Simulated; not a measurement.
**What goes wrong in a band-gap calculation: Sr2SiS4 (P2_1/m)**

Aim: a reference run on Sr2SiS4 (P2_1/m), then inputs with one mistake each.

Program: an electronic-structure code. Level of theory: DFT, r2SCAN, plane waves, PAW. Results are calculated unless marked as measured.

In doubt: too few empty bands were carried (step 5), so the values of those runs are not to be relied on.

### 1. Set-up

Symmetry: P2_1/m, No. 11, monoclinic system. Conventional cell: a = 6.609 Å, b = 6.660 Å, c = 8.262 Å, α = 90.00°, β = 108.22°, γ = 90.00°. Nearest to Sr lie 9 S at 2.96 to 3.80 Å and 4 Si at 3.51 to 3.93 Å. Nearest to Sr lie 8 S at 3.04 to 3.46 Å and 3 Si at 3.71 to 3.89 Å. Nearest to Si lie 4 S at 2.12 to 2.13 Å and 7 Sr at 3.51 to 3.93 Å. S has 1 Si at 2.12 Å and 5 Sr at 3.03 to 3.80 Å nearest. Nearest to S lie 1 Si at 2.13 Å and 4 Sr at 2.96 to 3.46 Å. S has 1 Si at 2.12 Å and 4 Sr at 3.01 to 3.13 Å nearest. Farther neighbours and most contacts between anions are not listed.

The cell and positions are those that the Materials Project relaxed with its own functionals (PBE, PBE+U or r2SCAN), kept fixed. The default PAW set here is soft_2. Its files were made with PBE.

### 2. The sound run: r2SCAN bands

Levels along a band path, at the cheap level, show where the edges lie and whether the meshes to come will hold them.

input.yaml reads:

```yaml
crystal:
  lattice:
    - [6.6087392105, 0.0, 0.0]
    - [0.0, 6.65954238, 0.0]
    - [-2.5827482587, 0.0, 7.848229828]
  atoms:
    - { symbol: Sr, position: [0.2836712, 0.75, 0.95180912] }
    - { symbol: Sr, position: [0.7163288, 0.25, 0.04819088] }
    - { symbol: Sr, position: [0.2248299, 0.75, 0.42926377] }
    - { symbol: Sr, position: [0.7751701, 0.25, 0.57073623] }
    - { symbol: Si, position: [0.72130103, 0.75, 0.7968462] }
    - { symbol: Si, position: [0.27869897, 0.25, 0.2031538] }
    - { symbol: S, position: [0.88645343, 0.75, 0.06157594] }
    - { symbol: S, position: [0.11354657, 0.25, 0.93842406] }
    - { symbol: S, position: [0.91690048, 0.75, 0.63566798] }
    - { symbol: S, position: [0.08309952, 0.25, 0.36433202] }
    - { symbol: S, position: [0.51038414, 0.50196672, 0.7372482] }
    - { symbol: S, position: [0.48961586, 0.00196672, 0.2627518] }
    - { symbol: S, position: [0.48961586, 0.49803328, 0.2627518] }
    - { symbol: S, position: [0.51038414, 0.99803328, 0.7372482] }
kpoints:
  mp_grid: { grid: [4, 4, 4] }
  band_path:
    path:
      - [0.0, 0.0, 0.0]
      - [0.0, 0.5, 0.0]
      - [0.0, 0.5, 0.5]
      - [0.0, 0.0, 0.5]
      - [0.0, 0.0, 0.0]
      - [-0.5, 0.0, 0.5]
      - [-0.5, 0.5, 0.5]
      - [0.0, 0.5, 0.0]
      - [-0.5, 0.5, 0.0]
      - [-0.5, 0.0, 0.0]
      - [0.0, 0.0, 0.0]
    npoints: 10
hamiltonian:
  xc: r2scan
scf:
  occupations: { method: fermi_dirac, width: 0.02 }
  n_extra_bands: 8
output:
  eigenvalues: true
  forces: true
  stress: true
```

On the command line:

```sh
$ dft run input.yaml --threads 24 --pin off --max-ram 82944MiB --backend cuda --events-out ev --progress --plain --runs-dir out --devices 1 --max-vram 78GiB
```

Numbers of over 12 decimals in the logs are rounded to 6 here.

Output:

```text
scf.n_extra_bands = 8 over 48 filled bands (N_el = 96.0): the run solves 56 bands
GPUs: using 1 of 1 available (devices: 1).
Engine: dft, aarch64-unknown-linux-gnu
Pseudopotentials: kind: paw
Pseudopotential: Sr, paw, valence charge 10, recommended cutoff 500 eV (meta_gga), Sr.paw
Pseudopotential: Si, paw, valence charge 4, recommended cutoff 500 eV (meta_gga), Si.paw
Pseudopotential: S, paw, valence charge 6, recommended cutoff 500 eV (meta_gga), S.paw
Functional definition: r2SCAN
  parameter k0 = 0.174
  parameter k1 = 0.065
  parameter a1 = 4.9479
  exchange = r2scan_x(k0 = k0, k1 = k1, a1 = a1)
  correlation = r2scan_c
device memory: the entry about to start is reckoned to put 7.4 GiB on a device that reports 111.4 GiB free (of which the cap on the GPU budget leaves the run 78.0 GiB)
GPU FFT provider: cuFFT
GPU libraries: cuBLAS 13.8.1, cuFFT 12.4.0, cuSOLVER 12.3.2
GPU matrix products: emulated (plane waves: as basis.precision tells), large ones in fixed point in workspaces of 1.00 GiB
Crystal: 14 atoms, lattice volume = 345.410 Å³
Basis set: ecut = 500 eV, 8735 PW (Γ), exchange–correlation on 200×200×256 points (64 copies of the dense FFT grid, shifted against one another)
Bands: 56, of which v1, the nominal top of the filled ones, is band 48 counted from 1 (47 counted from 0)
Symmetry: 4 space group operations
Space group: P21/m (ITA 11), of the structure as read, at distance tolerance 7.0e-5 Å
k-points: 30 of 64
Non-local potential: Sr, projectors of the file, l = 0: 3, l = 1: 2, l = 2: 2
Non-local potential: Si, projectors of the file, l = 0: 2, l = 1: 2, l = 2: 2
Non-local potential: S, projectors of the file, l = 0: 2, l = 1: 2, l = 2: 2
PAW form: soft (Blöchl's): semilocal exchange-correlation on the pseudo side does not see the compensation charge
PAW frozen core: Sr, regenerated for the run's functional (the file was generated under x = pbe(κ = 0.804, μ = 0.219515), c = pbe(β = 0.066725))
PAW frozen core: Si, regenerated for the run's functional (the file was generated under x = pbe(κ = 0.804, μ = 0.219515), c = pbe(β = 0.066725))
PAW frozen core: S, regenerated for the run's functional (the file was generated under x = pbe(κ = 0.804, μ = 0.219515), c = pbe(β = 0.066725))
PAW one-centre angular grid: Sr, 302 points (default); XC on 160 Gauss nodes
PAW one-centre angular grid: Si, 302 points (default); XC on 160 Gauss nodes
PAW one-centre angular grid: S, 302 points (default); XC on 160 Gauss nodes
Initial density: superposition of atomic densities (neutral atoms: chi_scale 0, normalization atom), corrected by the library's trained network
Initial wavefunctions: pseudopotential atomic-orbital guess
GPU buffer pool allocated for 160000 grid points (all kernels)
[...]
SCF iter   6: F=—  HF=-22770.616040 eV  |F-HF|=—  |Δ(HF+E_count)|=   8.83e-7  Δρ=8.67e-6  dr2=3.87e-7  dr2_τ=4.26e-8  ethr=6.72e-9  ⟨swp⟩=2.0  Hψ=2919  notcnv=0  defer=60
SCF iter   7: F=-22770.616040 eV  HF=-22770.616040 eV  |F-HF|=6.80e-9  |Δ(HF+E_count)|=   1.75e-7  Δρ=2.36e-6  dr2=4.87e-8  dr2_τ=2.03e-9  ethr=1.04e-10  ⟨swp⟩=15.0  Hψ=8840  notcnv=0
SCF 1 converged in 7 iterations: F = -22770.616040 eV  dr2 = 4.87e-8
[...]
device memory: the entry about to start is reckoned to put 20.3 GiB on a device that reports 111.3 GiB free (of which the cap on the GPU budget leaves the run 78.0 GiB)
NSCF: frozen V_eff on 101 k-points, pencils in batches of 32, up to order 248
SCF converged after 7 iterations
Free energy (F): -22770.616040 eV
Harris-Foulkes:  -22770.616040 eV  (|F-HF|=6.80e-9)
Internal energy: -22770.616040 eV  (E = F + TS)
E sigma→0 (E₀):  -22770.616040 eV
Fermi energy:    6.985711 eV
--- Per-component energies (eV) ---
  E_band       = -479.306699
  E_kinetic    = 1928.898213
  E_local      = -3757.190470  (includes V_loc(G=0)·N_el)
  E_nonlocal   = 1076.613556
  E_hartree    = 992.672066
  E_xc         = -1500.210781
  E_vxc        = -1579.211762  (∫ρ·V_xc dr)
  E_paw        = -16777.485112  (= ΣΔE_a)
  E_vpaw       = -212.045795  (= ΣTr[D̂ρ^β])
  E_aug_tail   = 0.000013  (compensation charges beyond the density's cutoff)
  E_vtau       = 78.281176  (kinetic-family band-sum trace: ∫τ·v_τ [+ j·A + Jᵃ·Aᵃ] dr)
  E_ewald      = -4732.298378
  E_core_change = -1.615146  (= ΣΔE_core)
  E_smearing   = -0.000000  (= −TS)
  E_closure    = 0.000000  (closes the sum)
  Σ components = -22770.616040   (vs F -22770.616040, Δ=0.00e0)
--- Forces (eV/Å), atoms counted from 1 ---
  atom   1  Sr     0.00455987    -0.00000000    -0.00246976
  atom   2  Sr    -0.00455987     0.00000000     0.00246976
  atom   3  Sr     0.00822426    -0.00000000     0.00438867
  atom   4  Sr    -0.00822426     0.00000000    -0.00438867
  atom   5  Si    -0.01191702     0.00000000    -0.00254765
  atom   6  Si     0.01191702    -0.00000000     0.00254765
  atom   7  S      0.00858906    -0.00000000     0.03625032
  atom   8  S     -0.00858906     0.00000000    -0.03625032
  atom   9  S      0.03556707     0.00000000    -0.01816244
  atom  10  S     -0.03556707    -0.00000000     0.01816244
  atom  11  S     -0.01190038    -0.03225385    -0.00714449
  atom  12  S      0.01190038    -0.03225385     0.00714449
  atom  13  S      0.01190038     0.03225385     0.00714449
  atom  14  S     -0.01190038     0.03225385    -0.00714449
  max |Σ_I F_I| component: 6.94e-18 eV/Å
--- Stress (GPa, compression-positive) ---
       -0.021158       0.000000      -0.011009
        0.000000       0.027255       0.000000
       -0.011008       0.000000       0.000408
  P = ⅓ Tr σ = 0.0022 GPa (0.022 kbar)
--- Band table (eV; the first three rows and the last of 30) ---
  k-point 0: bands = [... 44 lower, 4.7771, 4.9596, 5.0741, 5.2773, 9.1886, 9.4366, 9.5368, 9.7738, ... 4 higher]
  k-point 1: bands = [... 44 lower, 4.7678, 4.9718, 5.0120, 5.2173, 9.2704, 9.5257, 9.6089, 9.7997, ... 4 higher]
  k-point 2: bands = [... 44 lower, 4.6695, 4.8360, 5.0287, 5.1822, 9.3437, 9.5887, 9.6488, 9.7963, ... 4 higher]
  k-point 29: bands = [... 44 lower, 4.5787, 4.5787, 4.6865, 4.6865, 9.9831, 9.9831, 10.0818, 10.0818, ... 4 higher]
```

It took 3.1 s on 1 × NVIDIA GB200 (shared by 2 runs) with 24 threads of Arm Neoverse V2, shared host; peak memory 1.4 GiB.

Reading the cycles: dr2 is the Hartree energy of the density residual (eV), the measure of convergence; HF is the Harris–Foulkes estimate of the energy, which meets the free energy F at convergence.

Numbers from this step:

```
pressure             : 0.002169 GPa
filled bands         : 48
gap                  : 3.405 eV
valence top at       : Γ
conduction bottom at : Y_2
least direct gap     : 3.573 eV
```

The gap is indirect, with the least direct gap 0.17 eV higher.

### 3. Faulty input 1

Edit input.yaml of step 2 so:

```diff
@@ -28,10 +28,7 @@
       - [0.0, 0.0, 0.5]
-      - [0.0, 0.0, 0.0]
       - [-0.5, 0.0, 0.5]
       - [-0.5, 0.5, 0.5]
-      - [0.0, 0.5, 0.0]
       - [-0.5, 0.5, 0.0]
       - [-0.5, 0.0, 0.0]
-      - [0.0, 0.0, 0.0]
-    npoints: 10
+    npoints: 1
 hamiltonian:
@@ -39,4 +36,5 @@
 scf:
-  occupations: { method: fermi_dirac, width: 0.02 }
+  occupations: { method: fixed }
   n_extra_bands: 8
+  max_iter: 2
 output:
```

Output:

```text
scf.n_extra_bands = 8 over 48 filled bands (N_el = 96.0): the run solves 56 bands
GPUs: using 1 of 1 available (devices: 1).
[... 11 set-up lines left out ...]
device memory: the entry about to start is reckoned to put 7.4 GiB on a device that reports 111.3 GiB free (of which the cap on the GPU budget leaves the run 78.0 GiB)
GPU FFT provider: cuFFT
GPU libraries: cuBLAS 13.8.1, cuFFT 12.4.0, cuSOLVER 12.3.2
GPU matrix products: emulated (plane waves: as basis.precision tells), large ones in fixed point in workspaces of 1.00 GiB
Crystal: 14 atoms, lattice volume = 345.410 Å³
Basis set: ecut = 500 eV, 8735 PW (Γ), exchange–correlation on 200×200×256 points (64 copies of the dense FFT grid, shifted against one another)
Bands: 56, of which v1, the nominal top of the filled ones, is band 48 counted from 1 (47 counted from 0)
[... 2 set-up lines left out ...]
k-points: 30 of 64
[... 12 set-up lines left out ...]
GPU buffer pool allocated for 160000 grid points (all kernels)
GPU transforms: local potential and band sums: pruned to the plane-wave sphere, on 50×50×64
Functional: x = r2scan, c = r2scan; τ floored in thin density (d = 2e-4 eV/Å³)
SCF iter   1: F=—  HF=-22770.378005 eV  |F-HF|=—  |Δ(HF+E_count)|=         —  Δρ=4.24e-3  dr2=5.69e-2  dr2_τ=1.31e-1  ethr=1.77e-3  ⟨swp⟩=19.1  Hψ=26699  notcnv=0
preconditioner: auto → Resta (q_TF=auto, 2.204 Å⁻¹)  ε∞=3.2  [insulator: Δε(μ)=3.415 eV  Ē_g=12.725 eV  n_scr=64 (ndim 8)  ℏωp=18.7 eV  f_vac=0.008  ε∞_Penn≈3.2]
SCF iter   2: F=—  HF=-22770.619839 eV  |F-HF|=—  |Δ(HF+E_count)|=   2.42e-1  Δρ=2.61e-3  dr2=1.91e-2  dr2_τ=7.76e-4  ethr=5.93e-5  ⟨swp⟩=9.5  Hψ=12255  notcnv=0
Error: did not converge after 2 iterations: dr2 = 1.91e-2 (threshold 1.00e-7), under the density mixer `msr1`, which `scf.mixing.algorithm: auto` chose by the deck's other keys (type `scf.mixing.algorithm: msr1` to keep it); at k-index 21, counted from 0 in this SCF's own list of k-points, the highest band that the last eigensolve's fill by count filled, 5.101265 eV, and the lowest that it left empty, 8.687170 eV, la [...]
```

Wall time 1.5 s (1 × NVIDIA GB200 (shared by 2 runs) with 24 threads); peak memory 1.1 GiB.

**Question.** What is wrong here?

The run stopped without converging, so none of its numbers is a property of the system.

The program's message: “Error: did not converge after 2 iterations: dr2 = 1.91e-2 (threshold 1.00e-7), under the density mixer `msr1`, which `scf.mixing.algorithm: auto` chose by the deck's other keys (type `scf.mixing.algor …”

The fault: too few SCF iterations. The loop ends before the density is self-consistent.

### 4. Faulty input 2

Edit input.yaml of step 3 so:

```diff
@@ -36,5 +36,5 @@
 scf:
-  occupations: { method: fixed }
+  occupations: { method: fermi_dirac, width: 0.02 }
   n_extra_bands: 8
-  max_iter: 2
+  max_iter: 60
 output:
@@ -43 +43,3 @@
   stress: true
+basis:
+  ecutwfc: 60
```

Output:

```text
Warning: basis.ecutwfc = 60 eV is below the records' recommended 500 eV, and the density's cutoff is lower with it unless basis.ecutrho_ratio is high enough to keep the records' density cutoff: compare with a run at a higher cutoff
[...]
GPUs: using 1 of 1 available (devices: 1).
[...]
GPU FFT provider: cuFFT
GPU libraries: cuBLAS 13.8.1, cuFFT 12.4.0, cuSOLVER 12.3.2
[...]
Crystal: 14 atoms, lattice volume = 345.410 Å³
Basis set: ecut = 60 eV, 361 PW (Γ), exchange–correlation on 72×72×96 points (64 copies of the dense FFT grid, shifted against one another)
Bands: 56, of which v1, the nominal top of the filled ones, is band 48 counted from 1 (47 counted from 0)
[... 1 set-up line left out ...]
[...]
k-points: 30 of 64
[...]
GPU buffer pool allocated for 7776 grid points (all kernels)
[...]
SCF iter   1: F=—  HF=-22526.126879 eV  |F-HF|=—  |Δ(HF+E_count)|=         —  Δρ=1.72e-1  dr2=9.46e1  dr2_τ=1.98e1  ethr=1.77e-3  ⟨swp⟩=11.0  Hψ=8501  notcnv=0
[...]
SCF iter   9: F=-22484.922662 eV  HF=-22484.922662 eV  |F-HF|=2.68e-9  |Δ(HF+E_count)|=   1.51e-8  Δρ=1.07e-6  dr2=8.15e-9  dr2_τ=1.70e-10  ethr=1.04e-10  ⟨swp⟩=13.1  Hψ=6716  notcnv=0
SCF 1 converged in 9 iterations: F = -22484.922662 eV  dr2 = 8.15e-9
[...]
NSCF: frozen V_eff on 8 k-points
SCF converged after 9 iterations
Free energy (F): -22484.922662 eV
[...]
Internal energy: -22484.922662 eV  (E = F + TS)
E sigma→0 (E₀):  -22484.922662 eV
Fermi energy:    8.361890 eV
[...]
--- Forces (eV/Å), atoms counted from 1 ---
  atom   1  Sr    -0.04049641    -0.00000000     0.05849094
  atom   2  Sr     0.04049641     0.00000000    -0.05849094
  atom   3  Sr    -0.92767185     0.00000000    -0.20684100
  atom   4  Sr     0.92767185    -0.00000000     0.20684100
  atom   5  Si     0.09193844     0.00000000    -0.15334378
  atom   6  Si    -0.09193844    -0.00000000     0.15334378
  atom   7  S     -0.52780733    -0.00000000     1.22205838
  atom   8  S      0.52780733     0.00000000    -1.22205838
  atom   9  S      0.46750542     0.00000000    -0.86676423
  atom  10  S     -0.46750542    -0.00000000     0.86676423
  atom  11  S     -0.75373554    -1.15500970    -0.44277669
  atom  12  S      0.75373554    -1.15500970     0.44277669
  atom  13  S      0.75373554     1.15500970     0.44277669
  atom  14  S     -0.75373554     1.15500970    -0.44277669
  max |Σ_I F_I| component: 2.22e-16 eV/Å
--- Stress (GPa, compression-positive) ---
        8.754812       0.000000      -1.636250
        0.000000       9.289150      -0.000000
       -1.636253      -0.000000      13.511969
  P = ⅓ Tr σ = 10.5186 GPa (105.186 kbar)
--- Band table (eV; the first three rows and the last of 30) ---
  k-point 0: bands = [... 44 lower, 6.1045, 6.3808, 6.4553, 6.8023, 9.9677, 10.6140, 10.7842, 11.1832, ... 4 higher]
  k-point 1: bands = [... 44 lower, 6.1219, 6.2079, 6.4658, 6.6588, 10.4952, 10.6229, 10.9931, 11.2716, ... 4 higher]
  k-point 2: bands = [... 44 lower, 6.0378, 6.1468, 6.6116, 6.6198, 10.6347, 10.9052, 11.2814, 11.4462, ... 4 higher]
  k-point 29: bands = [... 44 lower, 5.8450, 5.8450, 5.9826, 5.9826, 11.4549, 11.4549, 11.5874, 11.5874, ... 4 higher]
```

Run time: 1.9 s. Hardware: 1 × NVIDIA GB200 (shared by 2 runs) with 24 threads; peak memory 1.1 GiB; 3.3 s of CPU time.

It printed:

| Item | Value |
| --- | --- |
| Fermi energy | 8.362 eV |
| pressure | 10.52 GPa |
| gap | 3.115 eV |
| least direct gap | 3.165 eV |

**Question.** What is the fault?

The run ended normally, though the input holds a fault or crude settings.

The fault: cutoff far too low. The basis can't hold the pseudo-orbitals, so levels and energy are far off. The gap by band count reads 3.11 eV against 3.40 eV.

### 5. Faulty input 3

Edit input.yaml of step 4 so:

```diff
@@ -36,5 +36,4 @@
 scf:
-  occupations: { method: fermi_dirac, width: 0.02 }
-  n_extra_bands: 8
-  max_iter: 60
+  occupations: { method: fermi_dirac, width: 2.5 }
+  n_extra_bands: 36
 output:
@@ -43,3 +42 @@
   stress: true
-basis:
-  ecutwfc: 60
```

Output:

```text
[...]
GPUs: using 1 of 1 available (devices: 1).
[...]
GPU FFT provider: cuFFT
GPU libraries: cuBLAS 13.8.1, cuFFT 12.4.0, cuSOLVER 12.3.2
[...]
Crystal: 14 atoms, lattice volume = 345.410 Å³
Basis set: ecut = 500 eV, 8735 PW (Γ), exchange–correlation on 200×200×256 points (64 copies of the dense FFT grid, shifted against one another)
Bands: 84, of which v1, the nominal top of the filled ones, is band 48 counted from 1 (47 counted from 0)
[... 1 set-up line left out ...]
[...]
k-points: 30 of 64
[...]
GPU buffer pool allocated for 160000 grid points (all kernels)
[...]
SCF iter   1: F=—  HF=-22821.116816 eV  |F-HF|=—  |Δ(HF+E_count)|=         —  Δρ=3.55e-2  dr2=1.16e1  dr2_τ=3.94e-1  ethr=1.77e-3  ⟨swp⟩=8.9  Hψ=17318  notcnv=0
[...]
SCF iter  10: F=-22818.163828 eV  HF=-22818.163828 eV  |F-HF|=1.26e-9  |Δ(HF+E_count)|=   8.60e-9  Δρ=1.22e-6  dr2=1.18e-8  dr2_τ=6.08e-10  ethr=1.04e-10  ⟨swp⟩=4.1  Hψ=8419  notcnv=0
WARN: the bands leave out some 2.953e-1 electrons a cell, over the threshold 1e-3 (by scf.eigensolver.empty_state_threshold): the first level above them, at 14.6785 eV, would hold 7.522e-2 of 2 at k-index 8, k = (0.0000, -0.5000, -0.5000) — raise scf.n_extra_bands (try 249 bands in all)
SCF 1 converged in 10 iterations: F = -22818.163828 eV  dr2 = 1.18e-8
[...]
SCF converged after 10 iterations
Free energy (F): -22818.163828 eV
[...]
Internal energy: -22704.801749 eV  (E = F + TS)
E sigma→0 (E₀):  -22761.482789 eV
Entropy (-TS):   -113.362079 eV (-8097.291 meV/atom)
Fermi energy:    6.573135 eV
[...]
--- Forces (eV/Å), atoms counted from 1 ---
  atom   1  Sr     0.10208252     0.00000000    -0.05863590
  atom   2  Sr    -0.10208252    -0.00000000     0.05863590
  atom   3  Sr    -0.38968831     0.00000000    -0.06782415
  atom   4  Sr     0.38968831    -0.00000000     0.06782415
  atom   5  Si     0.48843966    -0.00000000     0.01641031
  atom   6  Si    -0.48843966     0.00000000    -0.01641031
  atom   7  S      0.05543554    -0.00000000     2.11650479
  atom   8  S     -0.05543554     0.00000000    -2.11650479
  atom   9  S      1.15812578     0.00000000    -1.47099996
  atom  10  S     -1.15812578    -0.00000000     1.47099996
  atom  11  S     -1.38195937    -1.57377966    -0.60021429
  atom  12  S      1.38195937    -1.57377966     0.60021429
  atom  13  S      1.38195937     1.57377966     0.60021429
  atom  14  S     -1.38195937     1.57377966    -0.60021429
  max |Σ_I F_I| component: 2.22e-16 eV/Å
--- Stress (GPa, compression-positive) ---
       14.838076       0.000000      -0.392847
        0.000000      12.938099      -0.000000
       -0.392847      -0.000000      15.773851
  P = ⅓ Tr σ = 14.5167 GPa (145.167 kbar)
--- Band table (eV; the first three rows and the last of 30) ---
  k-point 0: bands = [... 44 lower, 3.9321, 4.1008, 4.2094, 4.2775, 8.8332, 9.2477, 9.4274, 9.5425, ... 32 higher]
  k-point 1: bands = [... 44 lower, 3.9148, 4.1106, 4.1438, 4.2413, 9.0029, 9.2672, 9.4194, 9.6521, ... 32 higher]
  k-point 2: bands = [... 44 lower, 3.8702, 3.9740, 4.1618, 4.2213, 9.1228, 9.2828, 9.5400, 9.5769, ... 32 higher]
  k-point 29: bands = [... 44 lower, 3.7592, 3.7592, 3.8139, 3.8139, 9.7987, 9.7987, 9.9238, 9.9238, ... 32 higher]
```

Wall time 2.9 s (1 × NVIDIA GB200 (shared by 2 runs) with 24 threads); peak memory 1.4 GiB; 7 s of CPU time.

It printed:

```
Fermi energy     : 6.573 eV
pressure         : 14.52 GPa
gap              : 4.425 eV
least direct gap : 4.461 eV
```

Q: What is the fault?

The run ended normally, though the input holds a fault or crude settings.

The fault: smearing of electronvolts. Such a width moves electrons across the gap and changes the density. The gap by band count reads 4.43 eV against 3.40 eV.

### 6. Outcome

* sound run: gap 3.40 eV
* too few SCF iterations: not converged
* cutoff far too low: converged, gap 3.11 eV
* smearing of electronvolts: converged, gap 4.43 eV

In words: 2 of the 3 faulty inputs ran to the end and printed a gap: a normal exit is no proof of a sound input, and warnings, forces and pressure in the log are worth a look.

[Paths, hosts, dates, memory and timing lines, banners, echoed tables and standing remarks are left out of the program output.]

[Logs are printed without paths, hosts, clocks, repeated set-up lines and the standing remarks that a program may print on its own settings, such as how far it seeks lower states.]

[Runs of the session that timed out or met a known fault of the program may be left out.]

[Cells called generated may have been cut or substituted from an entry of the Crystallography Open Database or the Materials Project.]

[Hosts, paths, dates, database ids (printed as entryN), source tags and the programs' standing remarks are cut or masked in the printed files.]
